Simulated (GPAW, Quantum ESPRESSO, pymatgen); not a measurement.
# TiC (Khamrabaevite): is the PBE cell converged?

A determination of TiC (Khamrabaevite) (Acta Chemica Scandinavica A 32 89 1978; from the Crystallography Open Database) has the symmetry Fm-3m by its coordinates and, in the standard setting, a = 4.3280 Å; the temperature isn't stated. Of 1 other database entry left by a screen for date, conditions and known doubts (one for each paper, copies merged, outliers from papers on other subjects dropped), 1 agrees within 0.3 % on the edges; its volume differs by -0.7 %. The calculations give a static lattice, without the thermal and zero-point expansion that the measured cell holds, so a cell somewhat smaller than measured can be the better one. Before PBE is judged against this, how far do numerical settings and the program move its result?

Main program and level: Quantum ESPRESSO 7.5; plane-wave DFT, scalar-relativistic, without spin-orbit coupling; levels PBE, program as each step says.

## (1) The starting structure

Symmetry: Fm-3m, No. 225, cubic system. Conventional cell: a = 4.328 Å, b = 4.328 Å, c = 4.328 Å, α = 90.00°, β = 90.00°, γ = 90.00°. Nearest to Ti lie 6 C at 2.16 Å. Nearest to C lie 6 Ti at 2.16 Å. Farther neighbours are not listed.

Coordinates:

```cif
data_structure
_symmetry_space_group_name_H-M 'P 1'
_symmetry_Int_Tables_number 1
_cell_length_a 3.0604
_cell_length_b 3.0604
_cell_length_c 3.0604
_cell_angle_alpha 60.000
_cell_angle_beta 60.000
_cell_angle_gamma 60.000
_cell_volume 20.27
loop_
_atom_site_label
_atom_site_type_symbol
_atom_site_fract_x
_atom_site_fract_y
_atom_site_fract_z
_atom_site_occupancy
Ti1 Ti 0.00000 0.00000 0.00000 1
C2 C 0.50000 0.50000 0.50000 1
```

## (2) PBE, the base run (Quantum ESPRESSO, GBRV 1.5 ultrasoft)

The work starts with PBE at the base settings of this series. The cutoff is 544 eV.

The input, pw.in:

```
&control
  calculation = 'vc-relax'
  pseudo_dir = './'
  outdir = './tmp'
  disk_io = 'none'
  tstress = .true.
  tprnfor = .true.
  forc_conv_thr = 3.89e-04
  etot_conv_thr = 1.0e-4
  nstep = 60
/
&system
  ibrav = 0
  nat = 2
  ntyp = 2
  ecutwfc = 40
  ecutrho = 240
  occupations = 'smearing'
  smearing = 'fd'
  degauss = 0.00367
/
&electrons
  conv_thr = 1.0e-08
  mixing_beta = 0.4
  electron_maxstep = 120
/
&ions
/
&cell
  press_conv_thr = 0.15
/
ATOMIC_SPECIES
  Ti 47.867 ti_pbe_v1.4.uspp.F.UPF
  C 12.011 c_pbe_v1.2.uspp.F.UPF
CELL_PARAMETERS angstrom
  0.00000000 2.16400000 2.16400000
  2.16400000 0.00000000 2.16400000
  2.16400000 2.16400000 0.00000000
ATOMIC_POSITIONS crystal
  Ti 0.00000000 0.00000000 0.00000000
  C 0.50000000 0.50000000 0.50000000
K_POINTS automatic
  13 13 13 0 0 0
```

Command:

```
$ OMP_NUM_THREADS=1 mpirun -n 4 pw.x -nk 4 -in pw.in > pw.x.log
```

What it wrote:

```text
Program PWSCF v.7.5 starts

     This program is part of the open-source Quantum ESPRESSO suite
     for quantum simulation of materials; please cite
         "P. Giannozzi et al., J. Phys.:Condens. Matter 21 395502 (2009);
         "P. Giannozzi et al., J. Phys.:Condens. Matter 29 465901 (2017);
         "P. Giannozzi et al., J. Chem. Phys. 152 154105 (2020);
          URL
     in publications or presentations arising from this work. More details at

     Parallel version (MPI & OpenMP), running on       4 processor cores
     Number of MPI processes:                 4
     Threads/MPI process:                     1

     MPI processes distributed on     1 nodes
     44329 MiB available memory on the printing compute node when the environment starts

     Current dimensions of program PWSCF are:
     Max number of different atomic species (ntypx) = 10
     Max number of k-points (npk) =  40000
     Max angular momentum in pseudopotentials (lmaxx) =  4
     Message from routine setup:
     using ibrav=0 with symmetry is DISCOURAGED, use correct ibrav instead

     K-points division:     npool     =       4
     Subspace diagonalization in iterative solution of the eigenvalue problem:
     a serial algorithm will be used

     G-vector sticks info
     --------------------
     sticks:   dense  smooth     PW     G-vecs:    dense   smooth      PW
     Sum         559     367    121                 8609     4645     941

     Using Slab Decomposition

     bravais-lattice index     =            0
     lattice parameter (alat)  =       5.7832  a.u.
     unit-cell volume          =     136.7724 (a.u.)^3
     number of atoms/cell      =            2
     number of atomic types    =            2
     number of electrons       =        16.00
     number of Kohn-Sham states=           12
     kinetic-energy cutoff     =      40.0000  Ry
     charge density cutoff     =     240.0000  Ry
     scf convergence threshold =      1.0E-08
     mixing beta               =       0.4000
     number of iterations used =            8  plain     mixing
     energy convergence thresh.=      1.0E-04
     force convergence thresh. =      3.9E-04
     press convergence thresh. =      1.5E-01
     Exchange-correlation= SLA  PW   PBE  PBE
                           (   1   4   3   4   0   0   0)
     nstep                     =           60

     celldm(1)=   5.783239  celldm(2)=   0.000000  celldm(3)=   0.000000
     celldm(4)=   0.000000  celldm(5)=   0.000000  celldm(6)=   0.000000

     crystal axes: (cart. coord. in units of alat)
               a(1) = (   0.000000   0.707107   0.707107 )
               a(2) = (   0.707107   0.000000   0.707107 )
               a(3) = (   0.707107   0.707107   0.000000 )

     reciprocal axes: (cart. coord. in units 2 pi/alat)
               b(1) = ( -0.707107  0.707107  0.707107 )
               b(2) = (  0.707107 -0.707107  0.707107 )
               b(3) = (  0.707107  0.707107 -0.707107 )

     PseudoPot. # 1 for Ti read from file:
     ./ti_pbe_v1.4.uspp.F.UPF
     Pseudo is Ultrasoft + core correction, Zval = 12.0
     Generated by new atomic code, or converted to UPF format
     Using radial grid of  851 points,  6 beta functions with:
                l(1) =   0
                l(2) =   0
                l(3) =   1
                l(4) =   1
                l(5) =   2
                l(6) =   2
     Q(r) pseudized with  6 coefficients,  rinner =    1.000   1.000   1.000
                                                       1.000   1.000

     PseudoPot. # 2 for C  read from file:
     ./c_pbe_v1.2.uspp.F.UPF
     Pseudo is Ultrasoft + core correction, Zval =  4.0
     Generated by new atomic code, or converted to UPF format
     Using radial grid of  721 points,  4 beta functions with:
                l(1) =   0
                l(2) =   0
                l(3) =   1
                l(4) =   1
     Q(r) pseudized with  8 coefficients,  rinner =    1.100   1.100   1.100

     atomic species   valence    mass     pseudopotential
     Ti               12.00    47.86700     Ti( 1.00)
     C                 4.00    12.01100     C ( 1.00)

     48 Sym. Ops., with inversion, found

   Cartesian axes

     site n.     atom                  positions (alat units)
         1        Ti     tau(   1) = (   0.0000000   0.0000000   0.0000000  )
         2        C      tau(   2) = (   0.7071068   0.7071068   0.7071068  )

     number of k points=    84  Fermi-Dirac smearing, width (Ry)=  0.0037
     [... k-point list left out ...]

     Dense  grid:     8609 G-vectors     FFT dimensions: (  30,  30,  30)

     Smooth grid:     4645 G-vectors     FFT dimensions: (  24,  24,  24)

     Estimated max dynamical RAM per process >      19.88 MB

     Estimated total dynamical RAM >      73.20 MB

     Check: negative core charge=   -0.000009

     Initial potential from superposition of free atoms

     starting charge      14.9999, renormalised to      16.0000

     negative rho (up, down):  1.208E-03 0.000E+00
     Starting wfcs are   14 randomized atomic wfcs

     total cpu time spent up to now is        0.6 secs

     per-process dynamical memory:    17.4 Mb

     Self-consistent Calculation

     iteration #  1     ecut=    40.00 Ry     beta= 0.40
[...]
press convergence thresh. =      1.5E-01
     Exchange-correlation= SLA  PW   PBE  PBE
                           (   1   4   3   4   0   0   0)

     celldm(1)=   5.783239  celldm(2)=   0.000000  celldm(3)=   0.000000
     celldm(4)=   0.000000  celldm(5)=   0.000000  celldm(6)=   0.000000

     crystal axes: (cart. coord. in units of alat)
               a(1) = (   0.000000   0.707797   0.707797 )
               a(2) = (   0.707797   0.000000   0.707797 )
               a(3) = (   0.707797   0.707797   0.000000 )

     reciprocal axes: (cart. coord. in units 2 pi/alat)
               b(1) = ( -0.706417  0.706417  0.706417 )
               b(2) = (  0.706417 -0.706417  0.706417 )
               b(3) = (  0.706417  0.706417 -0.706417 )

     PseudoPot. # 1 for Ti read from file:
     ./ti_pbe_v1.4.uspp.F.UPF
     Pseudo is Ultrasoft + core correction, Zval = 12.0
     Generated by new atomic code, or converted to UPF format
     Using radial grid of  851 points,  6 beta functions with:
[...]
l(6) =   2
     Q(r) pseudized with  6 coefficients,  rinner =    1.000   1.000   1.000
                                                       1.000   1.000

     PseudoPot. # 2 for C  read from file:
     ./c_pbe_v1.2.uspp.F.UPF
     Pseudo is Ultrasoft + core correction, Zval =  4.0
     Generated by new atomic code, or converted to UPF format
     Using radial grid of  721 points,  4 beta functions with:
                l(1) =   0
                l(2) =   0
                l(3) =   1
                l(4) =   1
     Q(r) pseudized with  8 coefficients,  rinner =    1.100   1.100   1.100

     atomic species   valence    mass     pseudopotential
     Ti               12.00    47.86700     Ti( 1.00)
     C                 4.00    12.01100     C ( 1.00)

     48 Sym. Ops., with inversion, found

   Cartesian axes

     site n.     atom                  positions (alat units)
         1        Ti     tau(   1) = (   0.0000000   0.0000000   0.0000000  )
         2        C      tau(   2) = (   0.7077969   0.7077969   0.7077969  )

     number of k points=    84  Fermi-Dirac smearing, width (Ry)=  0.0037
     [... k-point list left out ...]

     Dense  grid:     8609 G-vectors     FFT dimensions: (  30,  30,  30)

     Smooth grid:     4645 G-vectors     FFT dimensions: (  24,  24,  24)

     Estimated max dynamical RAM per process >      20.02 MB

     Estimated total dynamical RAM >      73.76 MB

     Check: negative core charge=   -0.000009

     Initial potential from superposition of free atoms

     starting charge      14.9999, renormalised to      16.0000

[...]
Starting wfcs are   14 randomized atomic wfcs

[...]
per-process dynamical memory:    25.9 Mb

     Self-consistent Calculation

[...]
c_bands:  1 eigenvalues not converged
[...]
total energy              =    -130.86286271 Ry
[...]
iteration # 11     ecut=    40.00 Ry     beta= 0.40
     Davidson diagonalization with overlap
     ethr =  1.66E-09,  avg # of iterations =  2.2

[...]
total cpu time spent up to now is        8.6 secs

     total energy              =    -130.86286274 Ry
     estimated scf accuracy    <          6.4E-09 Ry

     iteration # 12     ecut=    40.00 Ry     beta= 0.40
     Davidson diagonalization with overlap
     ethr =  3.98E-11,  avg # of iterations =  3.6

[...]
total cpu time spent up to now is        8.8 secs

     total energy              =    -130.86286274 Ry
     estimated scf accuracy    <          1.7E-09 Ry

     iteration # 13     ecut=    40.00 Ry     beta= 0.40
     Davidson diagonalization with overlap
     ethr =  1.05E-11,  avg # of iterations =  1.5

     negative rho (up, down):  1.017E-03 0.000E+00

     total cpu time spent up to now is        9.0 secs

     total energy              =    -130.86286274 Ry
     estimated scf accuracy    <          4.5E-10 Ry

     iteration # 14     ecut=    40.00 Ry     beta= 0.40
     Davidson diagonalization with overlap
     ethr =  2.82E-12,  avg # of iterations =  1.1

     negative rho (up, down):  1.017E-03 0.000E+00

     total cpu time spent up to now is        9.2 secs

     total energy              =    -130.86286274 Ry
     estimated scf accuracy    <          1.0E-09 Ry

     iteration # 15     ecut=    40.00 Ry     beta= 0.40
     Davidson diagonalization with overlap
     ethr =  2.82E-12,  avg # of iterations =  2.5

     negative rho (up, down):  1.017E-03 0.000E+00

     total cpu time spent up to now is        9.3 secs

     End of self-consistent calculation
     [... eigenvalues left out ...]
     the Fermi energy is    14.7271 ev

!    total energy              =    -130.86286274 Ry
     estimated scf accuracy    <          7.2E-12 Ry
     smearing contrib. (-TS)   =      -0.00017582 Ry
     internal energy E=F+TS    =    -130.86268692 Ry

     The total energy is F=E-TS. E is the sum of the following terms:
     one-electron contribution =     -29.63294889 Ry
     hartree contribution      =      22.85275608 Ry
     xc contribution           =     -21.69806960 Ry
     ewald contribution        =    -102.38442451 Ry

     convergence has been achieved in  15 iterations

     negative rho (up, down):  1.017E-03 0.000E+00

     Forces acting on atoms (cartesian axes, Ry/au):

     atom    1 type  1   force =    -0.00000000   -0.00000000    0.00000000
     atom    2 type  2   force =     0.00000000    0.00000000   -0.00000000

     Total force =     0.000000     Total SCF correction =     0.000000

     Computing stress (Cartesian axis) and pressure

     negative rho (up, down):  1.017E-03 0.000E+00
          total   stress  (Ry/bohr**3)                   (kbar)     P=       -0.06
  -0.00000039  -0.00000000  -0.00000000           -0.06       -0.00       -0.00
  -0.00000000  -0.00000039  -0.00000000           -0.00       -0.06       -0.00
  -0.00000000  -0.00000000  -0.00000039           -0.00       -0.00       -0.06

     Message from routine punch:
     Nothing written, as per user request (disk_io='none')

     [... timings left out ...]
=------------------------------------------------------------------------------=
   JOB DONE.
=------------------------------------------------------------------------------=
```

Wall time 10 s (4 MPI ranks of Arm Neoverse V2, shared host); peak memory 0.23 GiB; 40 s of CPU time.

Little changed from the start: no atom moved by 0.005 Å and no cell edge by 0.1 %.

Quantum ESPRESSO ends a cell relaxation with one calculation on a basis chosen anew, whose energy isn't comparable with those of the walk. The program keeps the symmetry of the start, so no distortion to lower symmetry was tested.

Conventional cell: a = 4.3322 Å (+0.10 %); volume 10.163 Å³ an atom.

PBE: volume error +0.3 %.

## (3) PBE, k-mesh 6×6×6

This run takes the base input with another k-mesh, to see whether the cell has converged in Brillouin-zone sampling.

Changes to pw.in since step 2:

```diff
@@ -42,2 +42,2 @@
 K_POINTS automatic
-  13 13 13 0 0 0
+  6 6 6 0 0 0
```

What it wrote:

```text
[banner, memory and clock lines left out]
Program PWSCF v.7.5 starts

          URL

     Message from routine setup:
     using ibrav=0 with symmetry is DISCOURAGED, use correct ibrav instead

     G-vector sticks info

     bravais-lattice index     =            0
     lattice parameter (alat)  =       5.7832  a.u.
     unit-cell volume          =     136.7724 (a.u.)^3
     number of atoms/cell      =            2
[...]
Computing stress (Cartesian axis) and pressure

     negative rho (up, down):  1.017E-03 0.000E+00
          total   stress  (Ry/bohr**3)                   (kbar)     P=       -0.04
[...]
-0.00000000  -0.00000025  -0.00000000           -0.00       -0.04       -0.00
  -0.00000000  -0.00000000  -0.00000025           -0.00       -0.00       -0.04

     Message from routine punch:
     Nothing written, as per user request (disk_io='none')

     [... timings left out ...]
[key lines of the parts left out:]
!    total energy              =    -130.86200509 Ry
the Fermi energy is    14.5979 ev
convergence has been achieved in  13 iterations
```

The job ended after 3.6 s (4 MPI ranks; peak memory 0.22 GiB).

Conventional cell: a = 4.3326 Å (+0.11 %); volume 10.166 Å³ an atom.

PBE, k-mesh 6×6×6: volume error +0.3 %, against +0.3 % for PBE; the edges move by 0.01 % at most.

## (4) PBE, cutoff 735 eV

This run takes the base input with another plane-wave cutoff, for wavefunctions and density alike. Stress converges more slowly with the basis than energy does, so cells feel a low cutoff first.

Changes to pw.in since step 3:

```diff
@@ -15,4 +15,4 @@
   ntyp = 2
-  ecutwfc = 40
-  ecutrho = 240
+  ecutwfc = 54
+  ecutrho = 324
   occupations = 'smearing'
@@ -42,2 +42,2 @@
 K_POINTS automatic
-  6 6 6 0 0 0
+  13 13 13 0 0 0
```

What it wrote:

```text
[banner, memory and clock lines left out]
Program PWSCF v.7.5 starts

          URL

     Message from routine setup:
     using ibrav=0 with symmetry is DISCOURAGED, use correct ibrav instead

     G-vector sticks info

     bravais-lattice index     =            0
     lattice parameter (alat)  =       5.7832  a.u.
     unit-cell volume          =     136.7724 (a.u.)^3
     number of atoms/cell      =            2
[...]
Computing stress (Cartesian axis) and pressure

     negative rho (up, down):  5.838E-04 0.000E+00
          total   stress  (Ry/bohr**3)                   (kbar)     P=       -0.06
[...]
0.00000000  -0.00000042   0.00000000            0.00       -0.06        0.00
  -0.00000000   0.00000000  -0.00000042           -0.00        0.00       -0.06

     Message from routine punch:
     Nothing written, as per user request (disk_io='none')

     [... timings left out ...]
[key lines of the parts left out:]
!    total energy              =    -130.86324124 Ry
the Fermi energy is    14.7175 ev
convergence has been achieved in  14 iterations
```

Wall time 16 s (4 MPI ranks); peak memory 0.27 GiB.

Conventional cell: a = 4.3330 Å (+0.11 %); volume 10.169 Å³ an atom.

PBE, cutoff 735 eV: volume error +0.3 %, against +0.3 % for PBE; the edges move by 0.02 % at most.

## (5) PBE, k-mesh 10×10×10

This run takes the base input with another k-mesh, to see whether the cell has converged in Brillouin-zone sampling.

Changes to pw.in since step 4:

```diff
@@ -15,4 +15,4 @@
   ntyp = 2
-  ecutwfc = 54
-  ecutrho = 324
+  ecutwfc = 40
+  ecutrho = 240
   occupations = 'smearing'
@@ -42,2 +42,2 @@
 K_POINTS automatic
-  13 13 13 0 0 0
+  10 10 10 0 0 0
```

What it wrote:

```text
[banner, memory and clock lines left out]
Program PWSCF v.7.5 starts

          URL

     Message from routine setup:
     using ibrav=0 with symmetry is DISCOURAGED, use correct ibrav instead

     G-vector sticks info

     bravais-lattice index     =            0
     lattice parameter (alat)  =       5.7832  a.u.
     unit-cell volume          =     136.7724 (a.u.)^3
     number of atoms/cell      =            2
[...]
Computing stress (Cartesian axis) and pressure

     negative rho (up, down):  1.017E-03 0.000E+00
          total   stress  (Ry/bohr**3)                   (kbar)     P=        0.10
[...]
-0.00000000   0.00000067  -0.00000000           -0.00        0.10       -0.00
  -0.00000000  -0.00000000   0.00000067           -0.00       -0.00        0.10

     Message from routine punch:
     Nothing written, as per user request (disk_io='none')

     [... timings left out ...]
[key lines of the parts left out:]
!    total energy              =    -130.86278710 Ry
the Fermi energy is    14.7580 ev
convergence has been achieved in  16 iterations
```

Run time: 6.2 s. Hardware: 4 MPI ranks; peak memory 0.23 GiB; 24 s of CPU time.

Conventional cell: a = 4.3323 Å (+0.10 %); volume 10.164 Å³ an atom.

PBE, k-mesh 10×10×10: volume error +0.3 %, against +0.3 % for PBE; the edges move by 0.00 % at most.

(Continued in part 2 of 2.)

[Logs are printed without paths, hosts, clocks, repeated set-up lines and the standing remarks that a program may print on its own settings, such as how far it seeks lower states.]

[Hosts, paths, dates, database ids (printed as entryN), source tags and the programs' standing remarks are cut or masked in the printed files.]

[Quantum ESPRESSO's closing line is left out.]
